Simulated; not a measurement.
# LaTiO3 (Pm-3m): phonons and vibrational spectra

Aim: the vibrations of LaTiO3 (Pm-3m), their spectra, and whether the structure is stable.

Program: an electronic-structure code. Level of theory: DFT PBEsol, scalar-relativistic, plane waves, PAW; PAW set soft_1. Results are calculated unless marked as measured.

**1. Set-up**

It takes space group Pm-3m (No. 221, cubic). The conventional cell has a = 3.920 Å, b = 3.920 Å, c = 3.920 Å, α = 90.00°, β = 90.00°, γ = 90.00°. Nearest to La lie 12 O at 2.77 Å. Nearest to Ti lie 6 O at 1.96 Å. Nearest to O lie 2 Ti at 1.96 Å and 4 La at 2.77 Å. Farther neighbours and most contacts between anions are not listed.

As a file:

```cif
data_structure
_symmetry_space_group_name_H-M 'P 1'
_symmetry_Int_Tables_number 1
_cell_length_a 3.9200
_cell_length_b 3.9200
_cell_length_c 3.9200
_cell_angle_alpha 90.000
_cell_angle_beta 90.000
_cell_angle_gamma 90.000
_cell_volume 60.24
loop_
_atom_site_label
_atom_site_type_symbol
_atom_site_fract_x
_atom_site_fract_y
_atom_site_fract_z
_atom_site_occupancy
La1 La 0.00000 0.00000 0.00000 1
Ti2 Ti 0.50000 0.50000 0.50000 1
O3 O 0.50000 0.50000 0.00000 1
O4 O 0.00000 0.50000 0.50000 1
O5 O 0.50000 0.00000 0.50000 1
```

**2. Relaxation**

The cell and atoms are relaxed, since residual forces and stress would shift the frequencies.

Input file input.yaml:

```yaml
crystal:
  lattice:
    - [3.92, 0.0, 0.0]
    - [0.0, 3.92, 0.0]
    - [0.0, 0.0, 3.92]
  atoms:
    - { symbol: La, position: [0.0, 0.0, 0.0] }
    - { symbol: Ti, position: [0.5, 0.5, 0.5] }
    - { symbol: O, position: [0.5, 0.5, 0.0] }
    - { symbol: O, position: [0.0, 0.5, 0.5] }
    - { symbol: O, position: [0.5, 0.0, 0.5] }
kpoints:
  mp_grid: { grid: [10, 10, 10] }
hamiltonian:
  xc: pbesol
  pseudopotentials: { kind: paw, paw: { folder: soft_1 }, xc_functional: pbe }
scf:
  occupations: { method: gaussian, width: 0.1 }
output:
  forces: true
  stress: true
  eigenvalues: true
  write_density: true
  write_potential: true
  elf: true
  volumetric_format: npy
relax:
  adjacent_minimum: "off"
  f_tol: 0.005
  max_steps: 80
  cell: { stress_tol: 0.05 }
```

On the command line:

```bash
> dft run input.yaml --threads 4 --pin off --max-ram 10240MiB --backend cpu --events-out ev --progress --plain --runs-dir out
```

Numbers of over 12 decimals in the logs are rounded to 6 here.

The log of the run:

```text
Engine: dft, x86_64-unknown-linux-gnu
Pseudopotentials: kind: paw
Pseudopotential: La, paw, valence charge 11, recommended cutoff 420 eV (normal), soft_1/La.paw
Pseudopotential: Ti, paw, valence charge 12, recommended cutoff 420 eV (normal), soft_1/Ti.paw
Pseudopotential: O, paw, valence charge 6, recommended cutoff 420 eV (normal), soft_1/O.paw
Functional definition: PBEsol
  exchange = pbesol_x
  correlation = pbesol_c
Crystal: 5 atoms, lattice volume = 60.236 Å³
Basis set: ecut = 420 eV, 1189 PW (Γ), exchange–correlation on 54×54×54 points (8 copies of the dense FFT grid, shifted against one another)
Bands: 26, of which v1, the nominal top of the filled ones, is band 21 counted from 1 (20 counted from 0)
Symmetry: 48 space group operations
Space group: Pm-3m (ITA 221), of the structure as read, at distance tolerance 3.9e-5 Å
k-points: 56 of 1000
Non-local potential: La, projectors of the file, l = 0: 3, l = 1: 2, l = 2: 2, l = 3: 3
Non-local potential: Ti, projectors of the file, l = 0: 3, l = 1: 2, l = 2: 3, l = 3: 1
Non-local potential: O, projectors of the file, l = 0: 2, l = 1: 2, l = 2: 1
PAW form: soft (Blöchl's): semilocal exchange-correlation on the pseudo side does not see the compensation charge
PAW frozen core: La, regenerated for the run's functional, and the local potential with it (the file was generated under x = pbe(κ = 0.804, μ = 0.219515), c = pbe(β = 0.066725))
PAW frozen core: Ti, regenerated for the run's functional, and the local potential with it (the file was generated under x = pbe(κ = 0.804, μ = 0.219515), c = pbe(β = 0.066725))
PAW frozen core: O, regenerated for the run's functional, and the local potential with it (the file was generated under x = pbe(κ = 0.804, μ = 0.219515), c = pbe(β = 0.066725))
PAW one-centre angular grid: La, 590 points (default); XC on 64 Gauss nodes
PAW one-centre angular grid: Ti, 590 points (default); XC on 64 Gauss nodes
PAW one-centre angular grid: O, 110 points (default); XC on 64 Gauss nodes
Initial density: superposition of atomic densities (chi_scale 0.1, normalization cell, long waves kept (reshape's long-wave potential 0.00 eV rms))
Initial wavefunctions: pseudopotential atomic-orbital guess
Functional: x = pbesol(κ = 0.804, μ = 0.123457), c = pbesol(β = 0.046)
SCF iter   1: F=—  HF=-10326.911275 eV  |F-HF|=—  |Δ(HF+E_count)|=         —  Δρ=6.86e-2  dr2=2.62e0  ethr=3.10e-3  ⟨swp⟩=4.1  Hψ=5068  notcnv=0
preconditioner: auto → Kerker (q_TF=auto, 2.559 Å⁻¹)  [metal: Δε(μ)=0.004 eV  Ē_g=10.447 eV  σ=0.100 eV  W_gap=0.02  n_scr=18 (ndim 8)  ℏωp=26.6 eV  f_vac=0.000  D(μ)=4.48/eV (n_scr^D=56)]
SCF iter   2: F=—  HF=-10326.669095 eV  |F-HF|=—  |Δ(HF+E_count)|=   2.42e-1  Δρ=2.43e-2  dr2=3.68e-1  ethr=3.10e-3  ⟨swp⟩=2.3  Hψ=2755  notcnv=0
SCF iter   3: F=—  HF=-10326.688642 eV  |F-HF|=—  |Δ(HF+E_count)|=   1.95e-2  Δρ=1.14e-2  dr2=7.00e-2  ethr=8.97e-4  ⟨swp⟩=2.6  Hψ=2032  notcnv=0
SCF iter   4: F=—  HF=-10326.693072 eV  |F-HF|=—  |Δ(HF+E_count)|=   4.43e-3  Δρ=4.32e-3  dr2=1.25e-2  ethr=1.71e-4  ⟨swp⟩=2.2  Hψ=2448  notcnv=0
SCF iter   5: F=—  HF=-10326.692689 eV  |F-HF|=—  |Δ(HF+E_count)|=   3.83e-4  Δρ=1.20e-3  dr2=7.34e-4  ethr=3.05e-5  ⟨swp⟩=2.1  Hψ=2591  notcnv=0  defer=1
SCF iter   6: F=—  HF=-10326.693192 eV  |F-HF|=—  |Δ(HF+E_count)|=   5.03e-4  Δρ=3.30e-4  dr2=7.21e-5  ethr=1.79e-6  ⟨swp⟩=2.2  Hψ=2359  notcnv=0  defer=1
SCF iter   7: F=—  HF=-10326.692795 eV  |F-HF|=—  |Δ(HF+E_count)|=   3.97e-4  Δρ=8.32e-5  dr2=3.81e-6  ethr=1.76e-7  ⟨swp⟩=2.2  Hψ=2415  notcnv=0  defer=1
SCF iter   8: F=—  HF=-10326.692796 eV  |F-HF|=—  |Δ(HF+E_count)|=   9.18e-7  Δρ=1.44e-5  dr2=1.34e-7  ethr=9.30e-9  ⟨swp⟩=2.2  Hψ=2220  notcnv=0  defer=1
SCF iter   9: F=-10326.692796 eV  HF=-10326.692796 eV  |F-HF|=1.02e-8  |Δ(HF+E_count)|=   4.49e-9  Δρ=3.53e-6  dr2=1.26e-8  ethr=2.44e-10  ⟨swp⟩=11.5  Hψ=11118  notcnv=0
SCF 1 converged in 9 iterations: F = -10326.692796 eV  dr2 = 1.26e-8
  greatest PAW one-centre occupation: 0.998 electrons in one spin orbital (limit 2), on the Ti atom at site 1 (counted from 0), in its partial waves of l = 0
relax step   1: F+E_penalty+E_count = -10326.69279599 eV  Δ(F+E_penalty+E_count) = +0.000e0 eV  max|allowed force component| = 1.427e-29 eV/Å  Δτ_max = 0.0000 Å  P = -2.062 GPa  Ω = 60.236 Å³  (9 SCF iters, dr2 threshold 1.00e-7 eV, accepted)
Crystal: 5 atoms, lattice volume = 59.603 Å³
Initial density: handed on by an earlier stage of this run
Initial wavefunctions: those handed on with the density
iter 1 solved again at ethr=1.50e-6 eV; its pass at ethr=3.10e-3 eV (dr2=6.14e-4 eV) is discarded
SCF iter   1: F=—  HF=-10326.698806 eV  |F-HF|=—  |Δ(HF+E_count)|=         —  Δρ=1.14e-3  dr2=5.24e-4  ethr=1.50e-6  ⟨swp⟩=2.1  Hψ=9740  notcnv=0
preconditioner: auto → Kerker (q_TF=auto, 2.563 Å⁻¹)  [metal: Δε(μ)=0.014 eV  Ē_g=11.588 eV  σ=0.100 eV  W_gap=0.08  n_scr=18 (ndim 8)  ℏωp=26.8 eV  f_vac=0.000  D(μ)=2.84/eV (n_scr^D=26)]
SCF iter   2: F=—  HF=-10326.698719 eV  |F-HF|=—  |Δ(HF+E_count)|=   8.68e-5  Δρ=3.39e-4  dr2=4.43e-5  ethr=1.28e-6  ⟨swp⟩=2.0  Hψ=2120  notcnv=0
SCF iter   3: F=—  HF=-10326.698322 eV  |F-HF|=—  |Δ(HF+E_count)|=   3.97e-4  Δρ=1.62e-4  dr2=1.04e-5  ethr=1.08e-7  ⟨swp⟩=2.8  Hψ=2569  notcnv=0
SCF iter   4: F=—  HF=-10326.698321 eV  |F-HF|=—  |Δ(HF+E_count)|=   1.38e-7  Δρ=6.35e-5  dr2=2.85e-6  ethr=2.55e-8  ⟨swp⟩=2.8  Hψ=2431  notcnv=0
SCF iter   5: F=-10326.698321 eV  HF=-10326.698321 eV  |F-HF|=1.51e-7  |Δ(HF+E_count)|=   1.15e-7  Δρ=2.74e-5  dr2=4.44e-7  ethr=1.22e-9  ⟨swp⟩=8.8  Hψ=11517  notcnv=0
SCF 2 converged in 5 iterations: F = -10326.698321 eV  dr2 = 4.44e-7
relax step   2: F+E_penalty+E_count = -10326.69832120 eV  Δ(F+E_penalty+E_count) = -5.525e-3 eV  max|allowed force component| = 6.705e-30 eV/Å  Δτ_max = 0.0000 Å  P = +0.054 GPa  Ω = 59.603 Å³  energy of the carried Pulay correction = +1.521e-3 eV  (5 SCF iters, dr2 threshold 5.00e-7 eV, accepted)
Crystal: 5 atoms, lattice volume = 59.619 Å³
iter 1 solved again at ethr=2.93e-9 eV; its pass at ethr=3.10e-3 eV (dr2=1.20e-6 eV) is discarded
SCF iter   1: F=—  HF=-10326.698681 eV  |F-HF|=—  |Δ(HF+E_count)|=         —  Δρ=4.04e-5  dr2=9.56e-7  ethr=2.93e-9  ⟨swp⟩=2.2  Hψ=9623  notcnv=0
preconditioner: auto → Kerker (q_TF=auto, 2.563 Å⁻¹)  [metal: Δε(μ)=0.014 eV  Ē_g=11.578 eV  σ=0.100 eV  W_gap=0.08  n_scr=18 (ndim 8)  ℏωp=26.8 eV  f_vac=0.000  D(μ)=2.84/eV (n_scr^D=26)]
SCF iter   2: F=—  HF=-10326.698285 eV  |F-HF|=—  |Δ(HF+E_count)|=   3.96e-4  Δρ=2.08e-5  dr2=1.51e-7  ethr=2.33e-9  ⟨swp⟩=2.4  Hψ=2647  notcnv=0
SCF iter   3: F=—  HF=-10326.698285 eV  |F-HF|=—  |Δ(HF+E_count)|=   6.16e-9  Δρ=1.13e-5  dr2=4.02e-8  ethr=3.69e-10  ⟨swp⟩=2.0  Hψ=1955  notcnv=0
SCF iter   4: F=—  HF=-10326.698285 eV  |F-HF|=—  |Δ(HF+E_count)|=   8.88e-9  Δρ=4.72e-6  dr2=9.96e-9  ethr=9.82e-11  ⟨swp⟩=2.6  Hψ=2323  notcnv=0
SCF iter   5: F=-10326.698285 eV  HF=-10326.698285 eV  |F-HF|=4.66e-10  |Δ(HF+E_count)|=   2.79e-9  Δρ=1.64e-6  dr2=1.32e-9  ethr=1.79e-11  ⟨swp⟩=7.3  Hψ=8291  notcnv=0
SCF 3 converged in 5 iterations: F = -10326.698285 eV  dr2 = 1.32e-9
relax step   3: F+E_penalty+E_count = -10326.69828535 eV  Δ(F+E_penalty+E_count) = +3.585e-5 eV  max|allowed force component| = 2.544e-30 eV/Å  Δτ_max = 0.0000 Å  P = -0.001 GPa  Ω = 59.619 Å³  energy of the carried Pulay correction = +1.482e-3 eV  (5 SCF iters, dr2 threshold 7.35e-9 eV, accepted)
Initial wavefunctions: pseudopotential atomic-orbital guess (no wavefunctions were taken with the density)
iter 1 solved again at ethr=6.70e-8 eV; its pass at ethr=3.10e-3 eV (dr2=2.75e-5 eV) is discarded
SCF iter   1: F=—  HF=-10326.697193 eV  |F-HF|=—  |Δ(HF+E_count)|=         —  Δρ=7.06e-5  dr2=4.39e-7  ethr=6.70e-8  ⟨swp⟩=4.0  Hψ=10353  notcnv=0
preconditioner: auto → Kerker (q_TF=auto, 2.563 Å⁻¹)  [metal: Δε(μ)=0.014 eV  Ē_g=11.579 eV  σ=0.100 eV  W_gap=0.08  n_scr=18 (ndim 8)  ℏωp=26.8 eV  f_vac=0.000  D(μ)=2.84/eV (n_scr^D=26)]
SCF iter   2: F=—  HF=-10326.696799 eV  |F-HF|=—  |Δ(HF+E_count)|=   3.94e-4  Δρ=3.64e-5  dr2=1.08e-7  ethr=1.07e-9  ⟨swp⟩=3.0  Hψ=3067  notcnv=0
SCF iter   3: F=—  HF=-10326.696799 eV  |F-HF|=—  |Δ(HF+E_count)|=   1.42e-7  Δρ=1.05e-5  dr2=3.53e-8  ethr=2.63e-10  ⟨swp⟩=2.0  Hψ=2319  notcnv=0
SCF iter   4: F=—  HF=-10326.696799 eV  |F-HF|=—  |Δ(HF+E_count)|=   3.72e-9  Δρ=3.56e-6  dr2=4.23e-9  ethr=8.61e-11  ⟨swp⟩=2.2  Hψ=2332  notcnv=0
SCF iter   5: F=—  HF=-10326.696799 eV  |F-HF|=—  |Δ(HF+E_count)|=  1.82e-12  Δρ=8.45e-7  dr2=1.67e-10  ethr=1.03e-11  ⟨swp⟩=2.1  Hψ=2022  notcnv=0
SCF iter   6: F=-10326.696799 eV  HF=-10326.696799 eV  |F-HF|=1.82e-12  |Δ(HF+E_count)|=  3.09e-11  Δρ=1.54e-7  dr2=1.42e-11  ethr=1.00e-12  ⟨swp⟩=6.3  Hψ=7044  notcnv=0
SCF 4 converged in 6 iterations: F = -10326.696799 eV  dr2 = 1.42e-11
relax step   4: F+E_penalty+E_count = -10326.69679890 eV  Δ(F+E_penalty+E_count) = +1.486e-3 eV  max|allowed force component| = 3.892e-30 eV/Å  Δτ_max = 0.0000 Å  P = -0.044 GPa  Ω = 59.619 Å³  stress off target by 4.37e-2 GPa  SCF on the basis re-selected at this cell (its energy is not comparable with the rows above)  (6 SCF iters)
basis re-selected at this cell: Δ(F+E_penalty+E_count) = +1.486e-3 eV, ΔP = -0.043 GPa vs the last step (what re-selecting the basis moved, of the pressure what is left beyond the Pulay correction that the steps carried, after the strain that the cell walked since its last selection, with what the two solves' SCF thresholds leave and, on support functions, any second-order correction that the steps lacked; it is no m [...]
SCF converged after 6 iterations
Free energy (F): -10326.696799 eV
Harris-Foulkes:  -10326.696799 eV  (|F-HF|=1.82e-12)
Internal energy: -10326.682590 eV  (E = F + TS)
E sigma→0 (E₀):  -10326.689694 eV
Entropy (-TS):   -0.014209 eV (-2.842 meV/atom)
Fermi energy:    15.361853 eV
--- Per-component energies (eV) ---
  E_band       = -91.305710
  E_kinetic    = 973.840811
  E_local      = -2063.158184  (includes V_loc(G=0)·N_el)
  E_nonlocal   = 310.079774
  E_hartree    = 815.997289
  E_xc         = -471.999249
  E_vxc        = -565.758502  (∫ρ·V_xc dr)
  E_paw        = -6817.786025  (= ΣΔE_a)
  E_vpaw       = -378.306323  (= ΣTr[D̂ρ^β])
  E_aug_tail   = 0.002254  (compensation charges beyond the density's cutoff)
  E_ewald      = -3074.073543
  E_core_change = 0.414284  (= ΣΔE_core)
  E_smearing   = -0.014209  (= −TS)
  E_closure    = -0.000000  (closes the sum)
  Σ components = -10326.696799   (vs F -10326.696799, Δ=0.00e0)
--- Forces (eV/Å), atoms counted from 1 ---
  atom   1  La     0.00000000     0.00000000     0.00000000
  atom   2  Ti     0.00000000     0.00000000     0.00000000
  atom   3  O      0.00000000    -0.00000000     0.00000000
  atom   4  O      0.00000000     0.00000000     0.00000000
  atom   5  O     -0.00000000     0.00000000     0.00000000
  max |Σ_I F_I| component: 1.42e-29 eV/Å
--- Stress (GPa, compression-positive) ---
       -0.043693       0.000000      -0.000000
        0.000000      -0.043693       0.000000
       -0.000000       0.000000      -0.043693
  P = ⅓ Tr σ = -0.0437 GPa (-0.437 kbar)
--- Band table (eV; the first three rows and the last of 56) ---
  k-point 0: bands = [... 17 lower, 11.6176, 11.6176, 11.6176, 14.5117, 14.5117, 14.5117, 15.1134, 15.1134, ... 1 higher]
  k-point 1: bands = [... 17 lower, 11.3140, 11.5554, 11.5554, 14.5323, 14.7372, 14.7372, 15.2602, 15.3092, ... 1 higher]
  k-point 2: bands = [... 17 lower, 10.6347, 11.4182, 11.4182, 14.5867, 15.2762, 15.2762, 15.6199, 15.7683, ... 1 higher]
  k-point 55: bands = [... 17 lower, 11.5529, 11.5529, 11.5529, 16.2595, 16.2595, 16.2595, 16.5774, 16.7795, ... 1 higher]
--- Relaxed structure (3 steps of the walk, 3 accepted, 1 SCFs on fresh bases) ---
  F+E_penalty+E_count = -10326.69679890 eV   max|allowed force component| = 3.892e-30 eV/Å   (the final SCF, on the basis selected at the relaxed cell)
  cell:  # Å, volume = 59.6193 Å³
    - [3.906569, 0, 0]
    - [0, 3.906569, 0.0]
    - [0, 0.0, 3.906569]
  atoms:
    - { symbol: La, position: [0, 0, 0] }
    - { symbol: Ti, position: [0.5, 0.5, 0.5] }
    - { symbol: O, position: [0.5, 0.5, 0] }
    - { symbol: O, position: [0, 0.5, 0.5] }
    - { symbol: O, position: [0.5, 0, 0.5] }
```

Run time: 3.9 s. Hardware: 4 threads of Intel Xeon 6975P-C (Granite Rapids), shared host; peak memory 0.51 GiB; 14 s of CPU time.

This run has no spin polarisation although its electron count is odd.

Step by step:

```csv
step,energy less that of the first step (eV),largest force component (eV/Å),pressure (GPa),volume (Å³)
1,0.0000,0.0000,-2.06,60.24
2,-0.0055,0.0000,0.05,59.60
3,-0.0055,0.0000,0.00,59.62
4*,-0.0040,0.0000,-0.04,59.62
```

Relaxation steps marked * repeat the geometry before them on a plane-wave basis chosen anew for their cell, so energy and pressure can jump there.

Forces are held to the 48 operations that the run works with; a distortion that breaks them can't arise in this run.

```csv
"conventional cell, symmetrised",before,after,change
a (Å),3.920,3.907,-0.3 %
b (Å),3.920,3.907,-0.3 %
c (Å),3.920,3.907,-0.3 %
volume (Å³/atom),12.05,11.92,-1.0 %
```

The relaxed structure:

```cif
data_structure
_symmetry_space_group_name_H-M 'P 1'
_symmetry_Int_Tables_number 1
_cell_length_a 3.9066
_cell_length_b 3.9066
_cell_length_c 3.9066
_cell_angle_alpha 90.000
_cell_angle_beta 90.000
_cell_angle_gamma 90.000
_cell_volume 59.62
loop_
_atom_site_label
_atom_site_type_symbol
_atom_site_fract_x
_atom_site_fract_y
_atom_site_fract_z
_atom_site_occupancy
La1 La 0.00000 0.00000 0.00000 1
Ti2 Ti 0.50000 0.50000 0.50000 1
O3 O 0.50000 0.50000 0.00000 1
O4 O 0.00000 0.50000 0.50000 1
O5 O 0.50000 0.00000 0.50000 1
```

This step gave:

- pressure: -0.04369 GPa
- volume per atom: 11.92 Å³
- gap on the k-mesh: 0 eV

ELF in the ac plane at fractional y = 0.500, with atoms of Ti and O within 0.2 Å of it. It is the smooth field of the valence electrons, not physical close to the nuclei.

Ten even steps from '_' (0.03) to '@' (0.81), each cell a mean:
```
____..==%%@@%%**%%@@##--____
______::**@@@@@@@@%%++..____
--::....::++******==::....--
%%##==..__..::::::..__::++##
@@@@##::..==**##**--..==%%@@
##@@@@==::%%@@%%@@**::**@@%%
==##@@==--%%%%##%%##::**@@**
**%%@@==--%%%%%%@@**::**@@%%
@@@@%%--..**%%%%%%==..++@@@@
@@%%++..__..----::..__::**%%
++==::....--======::....::==
....__::++%%@@@@@@##==..__..
____..==%%@@%%##@@@@##::____
____..++@@@@**==##@@%%--____
```
Columns run along a (3.9 Å), rows up along c (3.9 Å). Atoms in or near the plane, at fractional coordinates: Ti at (0.50, 0.50), O at (0.50, 0.00), O at (0.00, 0.50).

Valence density in the ac plane at fractional y = 0.500, with atoms of Ti and O within 0.2 Å of it. It is the smooth field of the valence electrons, not physical close to the nuclei.

Ten even steps from '_' (0 e/Å³) to '@' (11 e/Å³), each cell a mean:
```
__________..==++--..________
__________..::::..__________
____________________________
____________________________
....______..::::..________..
==--..____::**##++..____..--
**==..__..==%%@@##::____::++
++--..____--**%%**::____::==
::..______..--==::..____....
______________..____________
____________________________
____________......__________
__________..--==--..________
__________::++**==..________
```
Columns run along a (3.9 Å), rows up along c (3.9 Å). Atoms in or near the plane, at fractional coordinates: Ti at (0.50, 0.50), O at (0.50, 0.00), O at (0.00, 0.50).

Electrostatic potential energy in the ac plane at fractional y = 0.500, with atoms of Ti and O within 0.2 Å of it. With pseudopotentials it is smooth inside the atoms' cores, unlike the true potential.

Ten even steps from '_' (-29 eV) to '@' (16 eV), each cell a mean:
```
@@@@@@@@@@--____..++@@@@@@@@
@@@@@@@@@@##--::==%%@@@@@@@@
@@@@@@@@@@%%####%%@@@@@@@@@@
@@@@@@@@%%##++++**##@@@@@@@@
==**%%@@##--::..::==##@@%%++
__..**%%==..______::**%%==..
____==##==________..++##::__
__..++##==..______::++##--__
::==%%%%**::..__..--##%%##--
%%@@@@@@%%**======##%%@@@@@@
@@@@@@@@@@%%####%%@@@@@@@@@@
@@@@@@@@@@%%++==**%%@@@@@@@@
@@@@@@@@@@==..__..**@@@@@@@@
@@@@@@@@%%::______==@@@@@@@@
```
Columns run along a (3.9 Å; values clipped at the 3rd and 97th percentile), rows up along c (3.9 Å). Atoms in or near the plane, at fractional coordinates: Ti at (0.50, 0.50), O at (0.50, 0.00), O at (0.00, 0.50).

In this step the volume went from 12.05 to 11.92 Å³/atom.

**3. Relaxing to small forces for the phonons**

Phonons need a cell at rest on their own settings, so the relaxation is repeated with tight tolerances on forces and stress, using the mesh and the filling of the phonon run that follows.

Input file input.yaml:

```yaml
crystal:
  lattice:
    - [3.9065692113, 0.0, 0.0]
    - [0.0, 3.9065692113, 0.0]
    - [0.0, 0.0, 3.9065692113]
  atoms:
    - { symbol: La, position: [0.0, 0.0, 0.0] }
    - { symbol: Ti, position: [0.5, 0.5, 0.5] }
    - { symbol: O, position: [0.5, 0.5, 0.0] }
    - { symbol: O, position: [0.0, 0.5, 0.5] }
    - { symbol: O, position: [0.5, 0.0, 0.5] }
kpoints:
  mp_grid: { grid: [12, 12, 12] }
hamiltonian:
  xc: pbesol
  pseudopotentials: { kind: paw, paw: { folder: soft_1 }, xc_functional: pbe }
scf:
  occupations: { method: methfessel_paxton, width: 0.2 }
output:
  forces: true
  stress: true
  eigenvalues: true
relax:
  adjacent_minimum: "off"
  f_tol: 0.001
  max_steps: 60
  cell: { stress_tol: 0.01 }
```

The log of the run:

```text
[...]
Crystal: 5 atoms, lattice volume = 59.619 Å³
Basis set: ecut = 420 eV, 1189 PW (Γ), exchange–correlation on 54×54×54 points (8 copies of the dense FFT grid, shifted against one another)
Bands: 26, of which v1, the nominal top of the filled ones, is band 21 counted from 1 (20 counted from 0)
Symmetry: 48 space group operations
[...]
k-points: 84 of 1728
[...]
--- Relaxed structure (2 steps of the walk, 2 accepted, 1 SCFs on fresh bases) ---
[...]
cell:  # Å, volume = 59.5849 Å³
    - [3.905819, 0, 0]
    - [0, 3.905819, 0]
    - [0, 0, 3.905819]
  atoms:
    - { symbol: La, position: [0, 0, 0] }
    - { symbol: Ti, position: [0.5, 0.5, 0.5] }
    - { symbol: O, position: [0.5, 0.5, 0] }
    - { symbol: O, position: [0, 0.5, 0.5] }
    - { symbol: O, position: [0.5, 0, 0.5] }
[key lines of the parts left out:]
SCF converged after 7 iterations
Free energy (F): -10326.699807 eV
Fermi energy:    15.390272 eV
P = ⅓ Tr σ = -0.0006 GPa (-0.006 kbar)
```

The job ended after 4.4 s (4 threads; peak memory 0.52 GiB).

Little changed from the start: no atom moved by 0.005 Å and no cell edge by 0.1 %.

Numbers from this step:

- pressure: -5.52e-4 GPa

The forces vanish by symmetry and the pressure is -0.001 GPa, within the tolerances set. The cell now holds 11.92 Å³/atom.

(Part 1 of 2 ends here.)

[Logs are printed without paths, hosts, clocks, repeated set-up lines and the standing remarks that a program may print on its own settings, such as how far it seeks lower states.]

[Hosts, paths, dates, database ids (printed as entryN), source tags and the programs' standing remarks are cut or masked in the printed files.]
